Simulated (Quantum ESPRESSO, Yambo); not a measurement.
Two runs on BaTiO3 (P4mm).

```xyz
5
Lattice="3.9905 0.0000 0.0000 0.0000 3.9905 0.0000 0.0000 0.0000 4.0230" Properties=species:S:1:pos:R:3 pbc="T T T"
Ba    0.0000    0.0000    0.0000
Ti    1.9952    1.9952    2.1000
O     1.9952    1.9952    3.9385
O     1.9952    0.0000    1.9632
O     0.0000    1.9952    1.9632
```

The cell and positions come from the Crystallography Open Database and are kept as given unless a step says otherwise. Spin-orbit coupling is left out unless a run names it.

The first (Yambo, G0W0 on PBE, norm-conserving files, 4×4×4 mesh, 129 bands, screening to 136.1 eV, Godby-Needs plasmon pole) moved the gap on the mesh from 1.85 eV to 3.33 eV.

What gap does the second give (Yambo, G0W0 on PBE, norm-conserving files, 4×4×4 mesh, 287 bands, screening to 204.1 eV, Godby-Needs plasmon pole)?

3.32 eV, that is −0.02 eV from the first. More bands and a higher cutoff deepen the correlation part, unequally for the two edges.

In the G0W0 run levels were corrected at 2 k points alone, so a gap called «on the mesh» is the least over those, and an edge elsewhere would be missed.

The 4×4×4 mesh is coarse for this cell, which bears on the long-range parts of exchange and screening.

Wall times in the study that this comes from, which may hold more runs than are used here (PBE, BaTiO3, 5 atoms, cutoff 76 Ry), all on 4 MPI ranks of Arm Neoverse V2, shared host:

| program | run | k-mesh | bands | wall time |
| --- | --- | --- | --- | --- |
| Quantum ESPRESSO's pw.x | SCF | 6×6×6 | – | 24 s |
| Quantum ESPRESSO's pw.x | states at fixed density | 4×4×4 | 287 | 79 s |

Each time is that of one step. Some steps read the files of earlier runs, which need not all be listed here.

[Paths, hosts, dates, memory and timing lines, banners, echoed tables and standing remarks are left out of the program output.]

[Logs are printed without paths, hosts, clocks, repeated set-up lines and the standing remarks that a program may print on its own settings, such as how far it seeks lower states.]

[Runs of the session that timed out or met a known fault of the program may be left out.]

[Hosts, paths, dates, database ids (printed as entryN), source tags and the programs' standing remarks are cut or masked in the printed files.]

[This study's Quantum ESPRESSO runs used version 7.5.]
